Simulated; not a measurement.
## How Ba2HgN2 (model structure) absorbs and reflects light

Aim: the dielectric function of Ba2HgN2 (model structure), and the optical constants that follow from it. The structure is a model built here, which may or may not match a known phase. It was built so: All Zn replaced by Hg in the I4/mmm structure of Ba2ZnN2.

Method: DFT, PBE, plane-wave PAW, default files, scalar-relativistic, independent-particle optical response without local fields.

This is a report of a sequence of runs, with most program output left out.

## Step 1: The starting structure

Symmetry: I4/mmm, No. 139, tetragonal system. The conventional cell has a = 4.206 Å, b = 4.206 Å, c = 13.224 Å, α = 90.00°, β = 90.00°, γ = 90.00°. Nearest to Hg lie 2 N at 1.87 Å. Ba has 5 N at 2.69 to 2.98 Å nearest. Nearest to N lie 1 Hg at 1.87 Å and 5 Ba at 2.69 to 2.98 Å. All Zn replaced by Hg in the I4/mmm structure of Ba2ZnN2. Farther neighbours and most contacts between anions are not listed.

Structure file:

```cif
data_structure
_symmetry_space_group_name_H-M 'I4/mmm'
_symmetry_Int_Tables_number 139
_cell_length_a 4.2058
_cell_length_b 4.2058
_cell_length_c 13.2243
_cell_angle_alpha 90.000
_cell_angle_beta 90.000
_cell_angle_gamma 90.000
_cell_volume 233.93
loop_
_atom_site_label
_atom_site_type_symbol
_atom_site_symmetry_multiplicity
_atom_site_Wyckoff_symbol
_atom_site_fract_x
_atom_site_fract_y
_atom_site_fract_z
_atom_site_occupancy
Hg1 Hg 2 a 0.00000 0.00000 0.00000 1
Ba1 Ba 4 e 0.50000 0.50000 0.15570 1
N1 N 4 e 0.50000 0.50000 0.35890 1
```

## Step 2: Relaxation

Spectra hang on bond lengths, so the cell is first brought to its minimum.

This step: DFT, PBE, plane-wave PAW, default files, scalar-relativistic, relaxation.

Contents of input.yaml:

```yaml
crystal:
  lattice:
    - [-2.10292219, 2.10292219, 6.61215058]
    - [2.10292219, -2.10292219, 6.61215058]
    - [2.10292219, 2.10292219, -6.61215058]
  atoms:
    - { symbol: Hg, position: [0.0, 0.0, 0.0] }
    - { symbol: Ba, position: [0.6557, 0.6557, 0.0] }
    - { symbol: Ba, position: [0.3443, 0.3443, 0.0] }
    - { symbol: "N", position: [0.8589, 0.8589, 0.0] }
    - { symbol: "N", position: [0.1411, 0.1411, 0.0] }
kpoints:
  mp_grid: { grid: [8, 8, 8] }
scf:
  occupations: { method: fermi_dirac, width: 0.05 }
hamiltonian:
  xc: pbe
  pseudopotentials: { kind: paw }
output:
  forces: true
  stress: true
relax:
  f_tol: 0.02
  max_steps: 50
  cell: {}
```

Command:

```console
$ dft run input.yaml --threads 4 --pin off --max-ram 8192MiB --backend cpu --events-out ev --progress --plain --runs-dir out
```

Run time: 13 s. Hardware: 4 threads of Intel Xeon 6975P-C (Granite Rapids), shared host; peak memory 0.62 GiB.

Step by step:

```csv
step,energy less that of the first step (eV),largest force component (eV/Å),pressure (GPa),volume (Å³)
1,0.0000,4.8442,7.78,116.96
2,-0.6105,1.0952,3.30,120.79
3,-0.7394,0.2527,1.18,119.66
4,-0.7939,0.2625,1.05,119.39
5,-0.8111,0.0516,-0.30,122.86
6,-0.8136,0.0132,-0.02,121.94
7*,-0.8199,0.0136,0.06,121.94
8,-0.8198,0.0026,-0.02,122.10
9*,-0.8200,0.0026,-0.02,122.10
```

Relaxation steps marked * repeat the geometry before them on a plane-wave basis chosen anew for their cell, so energy and pressure can jump there.

Forces are held to the 16 operations that the run works with; a distortion that breaks them can't arise in this run.

```csv
"conventional cell, symmetrised",before,after,change
a (Å),4.206,4.227,+0.5 %
b (Å),4.206,4.227,+0.5 %
c (Å),13.224,13.667,+3.3 %
volume (Å³/atom),23.39,24.42,+4.4 %
```

The atoms that moved most (Å, as changes of fractional coordinates times the final cell):

```csv
atom,dx,dy,dz,length
N4,0.000,0.000,-0.140,0.140
N5,0.000,0.000,0.140,0.140
Ba2,0.000,0.000,0.069,0.069
Ba3,0.000,0.000,-0.069,0.069
```

Final coordinates:

```xyz
5
Lattice="-2.1135 2.1135 6.8333 2.1135 -2.1135 6.8333 2.1135 2.1135 -6.8333" Properties=species:S:1:pos:R:3 pbc="T T T"
Hg    0.0000    0.0000    0.0000
Ba    0.0000    0.0000    9.0306
Ba    0.0000    0.0000    4.6360
N     0.0000    0.0000   11.5984
N     0.0000    0.0000    2.0683
```

The relaxation ends with a largest force component of 0.0026 eV/Å and a pressure of -0.02 GPa.

## Step 3: Ground state and bands

The self-consistent density comes first; it also tells whether there is a gap, which decides the occupations and the need for a Drude term.

This step: DFT, PBE, plane-wave PAW, default files, scalar-relativistic, ground state.

Contents of input.yaml:

```yaml
crystal:
  lattice:
    - [-2.1135320342, 2.1135320342, 6.8333280078]
    - [2.1135320342, -2.1135320342, 6.8333280078]
    - [2.1135320342, 2.1135320342, -6.8333280078]
  atoms:
    - { symbol: Hg, position: [0.0, 0.0, 0.0] }
    - { symbol: Ba, position: [0.660778595, 0.660778595, 0.0] }
    - { symbol: Ba, position: [0.339221405, 0.339221405, 0.0] }
    - { symbol: "N", position: [0.8486644498, 0.8486644498, 0.0] }
    - { symbol: "N", position: [0.1513355502, 0.1513355502, 0.0] }
kpoints:
  mp_grid: { grid: [8, 8, 8] }
  band_path:
    path:
      - [[0.0, 0.0, 0.0], [-0.5, 0.5, 0.0], [-0.5, 0.5, -0.04783251], [-0.27391625, 0.27391625, -0.27391625], [0.0, 0.0, 0.0], [0.5, 0.5, -0.5], [0.27391625, 0.72608375, -0.72608375], [0.0, 0.5, -0.5], [-0.25, 0.75, -0.25], [0.04783251, 0.95216749, -0.5], [0.5, 0.5, -0.5]]
      - [[-0.5, 0.5, 0.0], [-0.25, 0.75, -0.25]]
    npoints: 5
scf:
  occupations: { method: fermi_dirac, width: 0.05 }
  n_extra_bands: 9
hamiltonian:
  xc: pbe
  pseudopotentials: { kind: paw }
output:
  forces: true
  stress: true
  populations: true
  write_bands: true
  write_density: true
  write_potential: true
  elf: true
  volumetric_format: npy
```

Elapsed: 3.2 s, on 4 threads; peak memory 0.65 GiB.

Numbers from this step:

```
free energy                  : -26482.0579 eV
Fermi energy                 : 9.674 eV
gap by band count            : 0.2810 eV
electrons                    : 50
symmetry operations          : 16
pressure                     : -0.01785 GPa
volume                       : 122.1 Å³
gap on the path              : 0.2810 eV
least direct gap on the path : 0.4000 eV
```

There is a gap, 0.28 eV on the path, so no carriers' term is needed. The cell is left with a pressure of 0.0 GPa after its relaxation.

Electronic bands along the path, in eV, zero at the Fermi level; v1 is the highest filled band, c1 the lowest empty one:

```csv
point,v4,v3,v2,v1,c1,c2,c3,c4
Γ,-1.10,-1.10,-0.18,-0.18,1.17,1.17,2.79,3.22
0.60 of the way,-1.91,-1.46,-1.10,-0.38,0.84,2.00,2.88,3.00
X,-1.56,-1.13,-0.35,-0.30,0.10,1.48,2.65,2.74
0.60 of the way,-1.58,-1.13,-0.35,-0.33,0.11,1.49,2.67,2.76
Y,-1.61,-1.12,-0.38,-0.36,0.13,1.52,2.71,2.78
0.60 of the way,-1.83,-1.53,-1.20,-0.85,0.59,2.50,3.15,3.60
S,-1.89,-1.77,-1.51,-1.07,0.66,3.30,3.75,4.11
0.40 of the way,-2.03,-1.71,-1.23,-0.83,0.72,3.06,3.16,4.02
Γ,-1.10,-1.10,-0.18,-0.18,1.17,1.17,2.79,3.22
0.40 of the way,-1.01,-1.01,-0.21,-0.21,1.15,1.68,2.86,3.15
Z,-0.79,-0.79,-0.31,-0.31,1.12,2.48,2.48,2.77
0.40 of the way,-1.32,-1.09,-0.80,-0.59,1.77,1.84,2.77,3.12
S1,-1.89,-1.77,-1.51,-1.07,0.66,3.30,3.75,4.11
0.60 of the way,-1.91,-1.81,-1.53,-1.07,0.75,3.13,3.83,4.09
N,-1.91,-1.82,-1.53,-1.07,0.82,3.04,3.85,4.10
0.60 of the way,-1.64,-1.45,-0.74,-0.60,0.74,1.38,3.18,3.52
P,-1.39,-1.39,-0.33,-0.33,0.69,0.69,3.49,3.70
0.40 of the way,-1.50,-1.25,-0.35,-0.33,0.35,1.09,3.07,3.17
Y1,-1.61,-1.12,-0.38,-0.36,0.13,1.52,2.71,2.78
0.60 of the way,-1.64,-1.13,-1.00,-0.41,1.48,2.32,2.44,3.32
Z,-0.79,-0.79,-0.31,-0.31,1.12,2.48,2.48,2.77
jump to X,-1.56,-1.13,-0.35,-0.30,0.10,1.48,2.65,2.74
0.60 of the way,-1.50,-1.25,-0.35,-0.31,0.35,1.08,3.08,3.15
P,-1.39,-1.39,-0.33,-0.33,0.69,0.69,3.49,3.70
```

Electrostatic potential energy in the ac plane of the conventional cell at fractional y = 0.000, with atoms of Hg and Ba and N within 0.2 Å of it. With pseudopotentials it is smooth inside the atoms' cores, unlike the true potential.

Ten even steps from '0' (-37 eV) to '9' (13 eV), each cell a mean:
```
00279999998510
56899999999875
35899999999974
01799999999940
46999999999985
88999999999998
34678999998754
01258999987410
01258999987410
34678999998754
88899999999988
99999999999999
99999999999999
77889999999887
23478999998632
00258999986310
11368999987421
56789999998865
89999999999999
14899999999962
01799999999940
67999999999986
24689999999853
00168999998400
```

Valence density in the ac plane of the conventional cell at fractional y = 0.000, with atoms of Hg and Ba and N within 0.2 Å of it. It is the smooth field of the valence electrons, not physical close to the nuclei.

Ten steps, logarithmic in the rise over the least value, from '0' (0 e/Å³) to '9' (14 e/Å³), each cell a mean:
```
98631000012579
54321000001245
55321000001245
76421000001356
54321000001245
22110000000122
44320000001234
34432000012454
34432000012454
44320000001244
11000000000011
00000000000000
00000000000000
22100000000112
44421000001344
34542000013453
44431000012454
33210000001233
32210000000123
65421000001346
66421000001356
44311000001234
66421000001356
99742000012589
```

## Step 4: Spectrum

With the density converged, the vertical transitions are summed over the zone.

This step: DFT, PBE, plane-wave PAW, default files, scalar-relativistic, independent-particle optical response without local fields.

input.yaml, the sections that differ from step 3:

```yaml
kpoints:
  mp_grid: { grid: [8, 8, 8] }
scf:
  occupations: { method: gaussian, width: 0.02 }
output:
  optics:
    e_range: [0, 22]
    de: 0.05
    sigma: 0.1
    nscf_kmesh: { grid: [12, 12, 12] }
    bands: { spectra_wanted_up_to: 22 }
# crystal, hamiltonian: as in step 3
```

Wall time 65 s (4 threads); peak memory 5.1 GiB.

This step gave:

* electronic dielectric constant ε∞, mean over x, y and z (by symmetry where fewer were run): 9.865
* absorption onset, first axis (α over 10⁴ cm⁻¹, or the direct gap if that lies higher): 1.254 eV
* main peak of Im epsilon, first axis: 5.129 eV
* photocurrent from vertical transitions in a film 500 nm thick on a perfect mirror (two passes), AM1.5G, no front reflection, all carriers collected: 44.00 mA/cm²
* least direct gap on the mesh: 0.3996 eV
* bands summed: 88
* spectra valid up to: 25.41 eV
* program's estimate of the k-sum error in Im epsilon: 0.21 %
* electrons in the f-sum: 35.85

The Im ε has structure finer than the step of the table below, so its rows give means over 0.5 eV, whole bins alone (the curve runs from 0 to 22 eV). Peaks (eV: height): E ∥ x or y 5.15: 7.76, 17.30: 3.24; E ∥ z 0.65: 10.7, 2.60: 19.0, 5.00: 16.4.

Table of Im ε by photon energy; means over each step:

```csv
photon energy (eV),E ∥ x or y,E ∥ z
0.5,0.0282,5.88
1.0,0.202,8.86
1.5,1.47,6.59
2.0,1.79,6.31
2.5,2.28,14.1
3.0,2.24,12.8
3.5,2.75,5.92
4.0,3.44,2.89
4.5,4.68,8.35
5.0,6.86,14.1
5.5,6.47,7.52
6.0,4.90,4.95
6.5,4.60,3.89
7.0,4.38,3.88
7.5,4.62,2.73
8.0,4.29,2.29
8.5,2.77,1.79
9.0,1.89,1.56
9.5,1.61,1.77
10.0,1.36,1.13
10.5,1.25,0.853
11.0,0.935,0.794
11.5,0.833,1.03
12.0,0.905,1.45
12.5,1.08,1.51
13.0,1.15,1.63
13.5,1.32,1.15
14.0,1.50,1.12
14.5,1.80,1.54
15.0,1.97,2.02
15.5,2.04,2.34
16.0,2.26,1.80
16.5,2.07,2.08
17.0,2.83,2.38
17.5,2.58,1.93
18.0,2.09,1.50
18.5,2.27,1.45
19.0,2.00,1.57
19.5,1.63,1.50
20.0,1.38,1.43
20.5,1.31,1.25
21.0,1.45,1.08
21.5,1.06,1.14
```

Re ε against photon energy:

```csv
photon energy (eV),E ∥ x or y,E ∥ z
0,6.13,17.3
1,6.68,11.4
2,6.51,11.7
3,6.38,1.81
4,6.67,4.39
5,5.68,1.78
6,1.58,-1.52
7,1.68,-0.508
8,-0.475,-0.908
9,-0.249,0.0629
10,0.255,-0.0251
11,0.777,0.900
12,1.37,1.16
13,1.69,0.851
14,1.88,1.23
15,1.65,1.78
16,1.38,0.688
17,1.15,0.312
18,0.442,0.0805
19,-0.299,0.370
20,-0.281,0.0458
21,-0.251,0.156
22,-0.117,-0.304
```

The reflectivity at normal incidence has structure finer than the step of the table below, so its rows give means over 1 eV, whole bins alone (the curve runs from 0 to 22 eV). Peaks (eV: height): E ∥ x or y 5.2: 31.7, 8.2: 33.4, 17.4: 24.3, 18.9: 24.4, 21.6: 27.9; E ∥ z 0.5: 43.9, 3.3: 48.3, 5.2: 53.8, 7.3: 42.8, 9.7: 27.0, 17.5: 21.0, 20.8: 22.0.

Table of reflectivity at normal incidence by photon energy; means over each step:

```csv
photon energy (eV),E ∥ x or y (%),E ∥ z (%)
1,20.0,37.2
2,20.4,35.0
3,20.1,45.1
4,22.8,23.0
5,28.4,46.5
6,26.0,43.8
7,24.4,36.6
8,30.1,32.8
9,23.8,21.5
10,13.1,19.0
11,6.19,4.79
12,3.73,7.12
13,5.40,8.92
14,7.79,5.65
15,10.2,11.2
16,11.7,12.5
17,16.8,17.4
18,17.2,16.9
19,21.7,14.8
20,19.9,18.3
21,21.0,19.0
```

The loss function −Im 1/ε at q → 0 has structure finer than the step of the table below, so its rows give means over 1 eV, whole bins alone (the curve runs from 0 to 22 eV). Peaks (eV: height): E ∥ x or y 10.8: 0.796, 20.4: 0.842; E ∥ z 3.6: 0.274, 8.9: 0.708, 10.5: 1.09, 13.3: 0.594, 15.9: 0.512, 20.9: 1.10.

Loss function −Im 1/ε at q → 0 against energy loss; means over each step:

```csv
energy loss (eV),E ∥ x or y,E ∥ z
1,0.00774,0.0381
2,0.0424,0.0368
3,0.0545,0.0806
4,0.0641,0.132
5,0.0956,0.0708
6,0.177,0.165
7,0.200,0.249
8,0.247,0.388
9,0.503,0.581
10,0.668,0.844
11,0.645,0.657
12,0.342,0.396
13,0.283,0.488
14,0.264,0.382
15,0.294,0.315
16,0.330,0.439
17,0.300,0.413
18,0.460,0.643
19,0.499,0.637
20,0.722,0.699
21,0.706,0.881
```

Refractive index n and extinction k against photon energy:

```csv
photon energy (eV),"n, E ∥ x or y","k, E ∥ x or y","n, E ∥ z","k, E ∥ z"
0,2.48,0,4.16,0
1,2.59,0.0371,3.60,1.22
2,2.57,0.347,3.53,0.870
3,2.56,0.428,2.67,2.31
4,2.67,0.668,2.19,0.633
5,2.73,1.33,3.02,2.71
6,1.82,1.32,1.36,1.84
7,1.76,1.19,1.35,1.52
8,1.41,1.57,0.917,1.32
9,0.916,1.04,0.910,0.875
10,0.903,0.748,0.748,0.765
11,0.995,0.461,1.02,0.383
12,1.23,0.377,1.22,0.582
13,1.37,0.437,1.18,0.729
14,1.46,0.504,1.20,0.462
15,1.45,0.667,1.50,0.688
16,1.42,0.801,1.12,0.756
17,1.45,0.969,1.17,1.02
18,1.16,0.956,0.878,0.830
19,0.909,1.06,0.992,0.784
20,0.741,0.912,0.873,0.846
21,0.778,0.926,0.778,0.670
22,0.605,0.695,0.495,0.741
```

At chosen wavelengths:

```csv
wavelength (nm),n xy,k xy,R (%) xy,1/α xy,n z,k z,R (%) z,1/α z
1550,2.55,0.024,19.0,5.1 µm,3.92,1.287,39.4,96 nm
1064,2.65,0.049,20.4,1.7 µm,3.44,1.146,34.6,74 nm
800,2.63,0.342,20.9,186 nm,3.29,0.971,32.0,66 nm
633,2.58,0.339,20.1,148 nm,3.50,0.852,33.2,59 nm
450,2.48,0.403,19.1,89 nm,3.10,2.444,45.6,15 nm
405,2.57,0.460,20.7,70 nm,2.62,2.266,42.5,14 nm
248,2.73,1.328,30.3,15 nm,3.02,2.710,48.6,7.3 nm
```

In reflection the computed colour is grey: x = 0.301, y = 0.322, luminous reflectivity 26 %.

The f-sum over the summed bands holds 35.8 of the cell's 50 electrons outside the frozen cores, 20 of which lie in bands more than 12 eV below the Fermi level, whose transitions come at higher energies. Up to 22 eV the strength has a mean oscillator energy of 8.0 eV, well above the main peak, so higher transitions carry much of it.

## Step 5: Results

| Item | Value |
| --- | --- |
| gap on the path | 0.281 eV |
| least direct gap on the path | 0.400 eV |
| electronic dielectric constant ε∞, mean over x, y and z (by symmetry where fewer were run) (independent particles) | 9.87 |
| absorption onset, first axis (α over 10⁴ cm⁻¹, or the direct gap if that lies higher) | 1.25 eV |
| main peak of Im epsilon, first axis | 5.13 eV |
| photocurrent from vertical transitions in a film 500 nm thick on a perfect mirror (two passes), AM1.5G, no front reflection, all carriers collected | 44.0 mA/cm² |

**Reading.** At this level (PBE, independent particles) Ba2HgN2 has a mean ε∞ = 9.87 and n = 2.55 at 1550 nm (E ∥ x); absorption sets in near 1.3 eV, and Im ε peaks at 5.1 eV (E ∥ x). The cell grew by 4.4 % in volume. The gap is indirect (0.28 eV), so absorption without phonons can begin only at the direct gap of 0.40 eV. The absorption coefficient passes 10⁴ cm⁻¹ only at 1.25 eV, 0.85 eV above the least direct gap: the lowest transitions are weak or forbidden for this polarisation, or few states take part. Distinct maxima of Im ε, read by a parabola through the highest points, lie at 5.13 eV (7.8), 5.51 eV (6.9), 7.29 eV (4.9) and 7.85 eV (4.7) for E ∥ x or y. The static values by axis are 6.13 (xy), 17.33 (z). The f-sum over the summed bands holds 35.8 of the cell's 50 electrons outside the frozen cores, 20 of which lie in bands more than 12 eV below the Fermi level, whose transitions come at higher energies. Up to 22 eV the strength has a mean oscillator energy of 8.0 eV, well above the main peak, so higher transitions carry much of it. In reflection the computed colour is grey: x = 0.301, y = 0.322, luminous reflectivity 26 %. Excitons and phonon-assisted transitions are missing, and so are local fields; PBE gaps are as a rule too small, which pulls the onset down and ε∞ up, while the missing spin-orbit coupling works the other way with such heavy atoms. In the base run ε includes the program's bounded estimate of what the bands above those summed add. Spin-orbit coupling is left out although heavy atoms are present.

[Logs are printed without paths, hosts, clocks, repeated set-up lines and the standing remarks that a program may print on its own settings, such as how far it seeks lower states.]

[Hosts, paths, dates, database ids (printed as entryN), source tags and the programs' standing remarks are cut or masked in the printed files.]
